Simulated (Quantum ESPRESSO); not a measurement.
## E(q) of MnAu from supercells

Wanted: E(q) of MnAu at simple fractions of a reciprocal vector.

Method: PBE; plane waves with SPMS 1.0 PBE potentials, no spin-orbit coupling, flat spiral in a supercell, in Quantum ESPRESSO 7.5.

Most raw output is cut from this account.

## 1. The starting structure

It takes space group P4/mmm (No. 123, tetragonal). The conventional cell has a = 3.189 Å, b = 3.189 Å, c = 3.310 Å, α = 90.00°, β = 90.00°, γ = 90.00°. Nearest to Mn lie 8 Au at 2.80 Å. Nearest to Au lie 8 Mn at 2.80 Å. Farther neighbours are not listed.

The cell comes from Materials Project 2023-11-01, a database of computed structures, and need not be the stable phase.

## 2. Parallel moments, one cell

pw.in reads:

```
&CONTROL
  calculation = 'scf'
  prefix = 'pwscf'
  outdir = './tmp'
  pseudo_dir = './pseudo'
  disk_io = 'nowf'
/
&SYSTEM
  ibrav = 0
  celldm(1) = 8
  nat = 2
  ntyp = 2
  ecutwfc = 60
  nbnd = 42
  occupations = 'smearing'
  smearing = 'fd'
  degauss = 0.00999582
  noncolin = .true.
  starting_magnetization(1) = 0.2333
  angle1(1) = 90
  angle2(1) = 0
  starting_magnetization(2) = 0
/
&ELECTRONS
  conv_thr = 2d-08
  electron_maxstep = 150
  mixing_beta = 0.3
/
ATOMIC_SPECIES
Mn     54.9380 25_Mn_15_1.8_2.3_pbe_n_v1.0.upf
Au    196.9666 79_Au_19_2.4_2.5_pbe_n_v1.0.upf
CELL_PARAMETERS alat
   0.7532271170934    0.0000000000000    0.0000000000000
   0.0000000000000    0.7532271170934    0.0000000000000
   0.0000000000000    0.0000000000000    0.7818418225040
ATOMIC_POSITIONS crystal
Mn      0.5000000000    0.5000000000    0.5000000000
Au      0.0000000000    0.0000000000    0.0000000000
K_POINTS automatic
12 6 6 0 0 0
```

Started as:

```sh
$ OMP_NUM_THREADS=1 mpirun -n 4 pw.x -nk 4 -in pw.in > pw.out
```

It took 95 s on 4 MPI ranks of Arm Neoverse V1, shared host; peak memory 0.64 GiB.

Spin moment in the atom's sphere by atom:

| atom | x (μB) | y (μB) | z (μB) | size |
| --- | --- | --- | --- | --- |
| Mn1 | 3.98 | 0.00 | 0.00 | 3.98 |
| Au2 | 0.09 | 0.00 | 0.00 | 0.09 |

Read from the output:

```
smearing term TS       : 0.07767 eV
magnetization          : 4.154, 0, 0 μB
absolute magnetization : 4.31 μB
final state            : ferromagnetic
```

## 3. One turn in 2 cells along the input cell's a

Neighbouring cells are turned by 180° in the xy plane; the cell holds 4 atoms.

pw.in reads:

```
&CONTROL
  calculation = 'scf'
  prefix = 'pwscf'
  outdir = './tmp'
  pseudo_dir = './pseudo'
  disk_io = 'nowf'
/
&SYSTEM
  ibrav = 0
  celldm(1) = 8
  nat = 4
  ntyp = 4
  ecutwfc = 60
  nbnd = 82
  occupations = 'smearing'
  smearing = 'fd'
  degauss = 0.00999582
  noncolin = .true.
  starting_magnetization(1) = 0.2333
  angle1(1) = 90
  angle2(1) = 90
  starting_magnetization(2) = 0.2333
  angle1(2) = 90
  angle2(2) = -90
  starting_magnetization(3) = 0
  starting_magnetization(4) = 0
/
&ELECTRONS
  conv_thr = 4d-08
  electron_maxstep = 150
  mixing_beta = 0.3
/
ATOMIC_SPECIES
Mn1    54.9380 25_Mn_15_1.8_2.3_pbe_n_v1.0.upf
Mn2    54.9380 25_Mn_15_1.8_2.3_pbe_n_v1.0.upf
Au1   196.9666 79_Au_19_2.4_2.5_pbe_n_v1.0.upf
Au2   196.9666 79_Au_19_2.4_2.5_pbe_n_v1.0.upf
CELL_PARAMETERS alat
   1.5064542341868    0.0000000000000    0.0000000000000
   0.0000000000000    0.7532271170934    0.0000000000000
   0.0000000000000    0.0000000000000    0.7818418225040
ATOMIC_POSITIONS crystal
Mn1     0.2500000000    0.5000000000    0.5000000000
Mn2     0.7500000000    0.5000000000    0.5000000000
Au1     0.0000000000    0.0000000000    0.0000000000
Au2     0.5000000000    0.0000000000    0.0000000000
K_POINTS automatic
6 6 6 0 0 0
```

The job ended after 4.7 min (4 MPI ranks; peak memory 1.3 GiB).

Spin moment in the atom's sphere by atom:

```csv
atom,x (μB),y (μB),z (μB),size
Mn1,0.00,3.99,0.00,3.99
Mn2,0.00,-3.99,0.00,3.99
Au3,0.00,0.00,0.00,0.00
Au4,0.00,0.00,0.00,0.00
```

Numbers from this step:

| Item | Value |
| --- | --- |
| smearing term TS | 0.1188 eV |
| magnetization | 0, 0, 0 μB |
| absolute magnetization | 8.582 μB |
| final state | antiferromagnetic |

## 4. One turn in 3 cells along the input cell's a

Neighbouring cells are turned by 120° in the xy plane; the cell holds 6 atoms.

pw.in reads:

```
&CONTROL
  calculation = 'scf'
  prefix = 'pwscf'
  outdir = './tmp'
  pseudo_dir = './pseudo'
  disk_io = 'nowf'
/
&SYSTEM
  ibrav = 0
  celldm(1) = 8
  nat = 6
  ntyp = 6
  ecutwfc = 60
  nbnd = 122
  occupations = 'smearing'
  smearing = 'fd'
  degauss = 0.00999582
  noncolin = .true.
  starting_magnetization(1) = 0.2333
  angle1(1) = 90
  angle2(1) = 60
  starting_magnetization(2) = 0.2333
  angle1(2) = 90
  angle2(2) = 180
  starting_magnetization(3) = 0.2333
  angle1(3) = 90
  angle2(3) = -60
  starting_magnetization(4) = 0
  starting_magnetization(5) = 0
  starting_magnetization(6) = 0
/
&ELECTRONS
  conv_thr = 6d-08
  electron_maxstep = 150
  mixing_beta = 0.3
/
ATOMIC_SPECIES
Mn1    54.9380 25_Mn_15_1.8_2.3_pbe_n_v1.0.upf
Mn2    54.9380 25_Mn_15_1.8_2.3_pbe_n_v1.0.upf
Mn3    54.9380 25_Mn_15_1.8_2.3_pbe_n_v1.0.upf
Au1   196.9666 79_Au_19_2.4_2.5_pbe_n_v1.0.upf
Au2   196.9666 79_Au_19_2.4_2.5_pbe_n_v1.0.upf
Au3   196.9666 79_Au_19_2.4_2.5_pbe_n_v1.0.upf
CELL_PARAMETERS alat
   2.2596813512802    0.0000000000000    0.0000000000000
   0.0000000000000    0.7532271170934    0.0000000000000
   0.0000000000000    0.0000000000000    0.7818418225040
ATOMIC_POSITIONS crystal
Mn1     0.1666666667    0.5000000000    0.5000000000
Mn2     0.5000000000    0.5000000000    0.5000000000
Mn3     0.8333333333    0.5000000000    0.5000000000
Au1     0.0000000000    0.0000000000    0.0000000000
Au2     0.3333333333    0.0000000000    0.0000000000
Au3     0.6666666667    0.0000000000    0.0000000000
K_POINTS automatic
4 6 6 0 0 0
```

It took 14 min on 4 MPI ranks; peak memory 2.5 GiB; 55 min of CPU time.

Spin moment in the atom's sphere by atom:

```csv
atom,x (μB),y (μB),z (μB),size
Mn1,1.99,3.45,0.00,3.98
Mn2,-3.98,0.00,0.00,3.98
Mn3,1.99,-3.45,0.00,3.98
Au4,0.05,0.00,0.00,0.05
Au5,-0.02,0.04,0.00,0.05
Au6,-0.02,-0.04,0.00,0.05
```

Numbers from this step:

```
smearing term TS       : 0.2149 eV
magnetization          : 0, 0, 0 μB
absolute magnetization : 12.90 μB
final state            : non-collinear
```

Valence density in the ac plane at fractional y = 0.000, with atoms of Au within 0.2 Å of it. It is the smooth field of the valence electrons, not physical close to the nuclei.

Ten even steps from '0' (0.1 e/Å³) to '9' (8.3 e/Å³), each cell a mean:
```
982000169982000169982000169
630000026630000026630000026
100000001100000001100000001
000000000000000000000000000
000000000000000000000000000
000000000000000000000000000
210000001210000001210000001
851000037851000037851000037
982000169982000169982000169
```
Columns run along a (9.6 Å), rows up along c (3.3 Å). Atoms in or near the plane, at fractional coordinates: Au at (0.00, 0.00), Au at (0.33, 0.00), Au at (0.67, 0.00).

## 5. One turn in 4 cells along the input cell's a

Neighbouring cells are turned by 90° in the xy plane; the cell holds 8 atoms.

pw.in reads:

```
&CONTROL
  calculation = 'scf'
  prefix = 'pwscf'
  outdir = './tmp'
  pseudo_dir = './pseudo'
  disk_io = 'nowf'
/
&SYSTEM
  ibrav = 0
  celldm(1) = 8
  nat = 8
  ntyp = 7
  ecutwfc = 60
  nbnd = 160
  occupations = 'smearing'
  smearing = 'fd'
  degauss = 0.00999582
  noncolin = .true.
  starting_magnetization(1) = 0.2333
  angle1(1) = 90
  angle2(1) = 45
  starting_magnetization(2) = 0.2333
  angle1(2) = 90
  angle2(2) = 135
  starting_magnetization(3) = 0.2333
  angle1(3) = 90
  angle2(3) = -135
  starting_magnetization(4) = 0.2333
  angle1(4) = 90
  angle2(4) = -45
  starting_magnetization(5) = 0
  starting_magnetization(6) = 0
  starting_magnetization(7) = 0
/
&ELECTRONS
  conv_thr = 8d-08
  electron_maxstep = 150
  mixing_beta = 0.3
/
ATOMIC_SPECIES
Mn1    54.9380 25_Mn_15_1.8_2.3_pbe_n_v1.0.upf
Mn2    54.9380 25_Mn_15_1.8_2.3_pbe_n_v1.0.upf
Mn3    54.9380 25_Mn_15_1.8_2.3_pbe_n_v1.0.upf
Mn4    54.9380 25_Mn_15_1.8_2.3_pbe_n_v1.0.upf
Au1   196.9666 79_Au_19_2.4_2.5_pbe_n_v1.0.upf
Au2   196.9666 79_Au_19_2.4_2.5_pbe_n_v1.0.upf
Au3   196.9666 79_Au_19_2.4_2.5_pbe_n_v1.0.upf
CELL_PARAMETERS alat
   3.0129084683737    0.0000000000000    0.0000000000000
   0.0000000000000    0.7532271170934    0.0000000000000
   0.0000000000000    0.0000000000000    0.7818418225040
ATOMIC_POSITIONS crystal
Mn1     0.1250000000    0.5000000000    0.5000000000
Mn2     0.3750000000    0.5000000000    0.5000000000
Mn3     0.6250000000    0.5000000000    0.5000000000
Mn4     0.8750000000    0.5000000000    0.5000000000
Au1     0.0000000000    0.0000000000    0.0000000000
Au1     0.2500000000    0.0000000000    0.0000000000
Au2     0.5000000000    0.0000000000    0.0000000000
Au3     0.7500000000    0.0000000000    0.0000000000
K_POINTS automatic
3 6 6 0 0 0
```

The job ended after 23 min (4 MPI ranks; peak memory 3.3 GiB).

Numbers from this step:

```yaml
smearing_term_ts: 0.3006 eV
magnetization: -0.001, 0, 0 μB
absolute_magnetization: 17.21 μB
final_state: non-collinear
largest_moment: 3.979 μB
```

## 6. What a mistake does

As a test, an input with a fault in it is run.

pw.in reads:

```
&CONTROL
  calculation = 'scf'
  prefix = 'pwscf'
  outdir = './tmp'
  pseudo_dir = './pseudo'
  disk_io = 'nowf'
/
&SYSTEM
  ibrav = 0
  nat = 2
  ntyp = 2
  ecutwfc = 60
  nbnd = 23
  occupations = 'smearing'
  smearing = 'fd'
  degauss = 0.00999582
  nspin = 2
  starting_magnetization(1) = 0.2333
  starting_magnetization(2) = 0
/
&ELECTRONS
  conv_thr = 2d-08
  electron_maxstep = 60
  mixing_beta = 0.3
/
ATOMIC_SPECIES
Mn     54.9380 25_Mn_15_1.8_2.3_pbe_n_v1.0.upf
Au    196.9666 79_Au_19_2.4_2.5_pbe_n_v1.0.upf
CELL_PARAMETERS angstrom
   3.1887250000    0.0000000000    0.0000000000
   0.0000000000    3.1887250000    0.0000000000
   0.0000000000    0.0000000000    3.3098630000
ATOMIC_POSITIONS crystal
Mn      0.5000000000    0.5000000000    0.5000000000
Au      0.0000000000    0.0000000000    0.0000000000
K_POINTS automatic
6 6 6 0 0 0
HUBBARD {ortho-atomic}
U Mn-6f 5.0
```

Wall time 0.56 s (4 MPI ranks); peak memory 0.06 GiB.

The program refused the input before any cycle.

The program's message: “determine_hubbard_occ (1): Mismatch between the requested and available manifolds”

The fault put into the input: a U on a shell that the file lacks.

## 7. E(q)

Spirals:

```
q along the reciprocal vector  energy less that at q = 0 (meV a seeded atom)  largest site moment (μB)  typed angles kept  CPU time (s)
                            0                                              0                     3.976                yes           380
                         0.25                                         -38.03                     3.979                yes          5618
                       0.3333                                         -65.84                     3.985                yes          3301
                          0.5                                         -105.5                      3.99                yes          1139
```

Table of energy less that at q = 0, self-consistent by path:

```csv
path (Å⁻¹),"energy less that at q = 0, self-consistent (meV a seeded atom)"
0.000,0
0.493,-38.0
0.657,-65.8
0.985,-105
```

## 8. Results

| Item | Value |
| --- | --- |
| lowest point | q = 0.5 along a*, -105 meV a seeded atom |
| highest point | q = 0, 0 meV a seeded atom |

What this shows: The state at q = 0.5 lies 105 meV a seeded atom under the parallel one, with neighbouring cells opposed. The moment changes by 0.35 % between the spirals. The cell of 4 repeats took 15 times the CPU time of the single cell, though its mesh is shorter in proportion. Here a and a* are vectors of the cell in the input, which need not be the conventional cell, and only this direction was probed. The mesh is coarse, so differences of some ten meV can be noise in a metal. This program evaluates a GGA otherwise when all starting moments share an axis than when they do not, so collinear and canted runs are not quite comparable. Energies are free energies at an electronic temperature of 1580 K, which lowers moments and differences where the moments are itinerant. The cutoff lies under the 70 Ry that these files are usually run at.

[Logs and program files are shortened in this print: banners, set-up blocks, solver, clock and traceback lines can be left out without a mark of their own.]

[Logs are printed without paths, hosts, clocks, repeated set-up lines and the standing remarks that a program may print on its own settings, such as how far it seeks lower states.]

[Hosts, paths, dates, database ids (printed as entryN), source tags and the programs' standing remarks are cut or masked in the printed files.]

[Where a cell is said to come from a database of computed structures, the database is the Materials Project.]
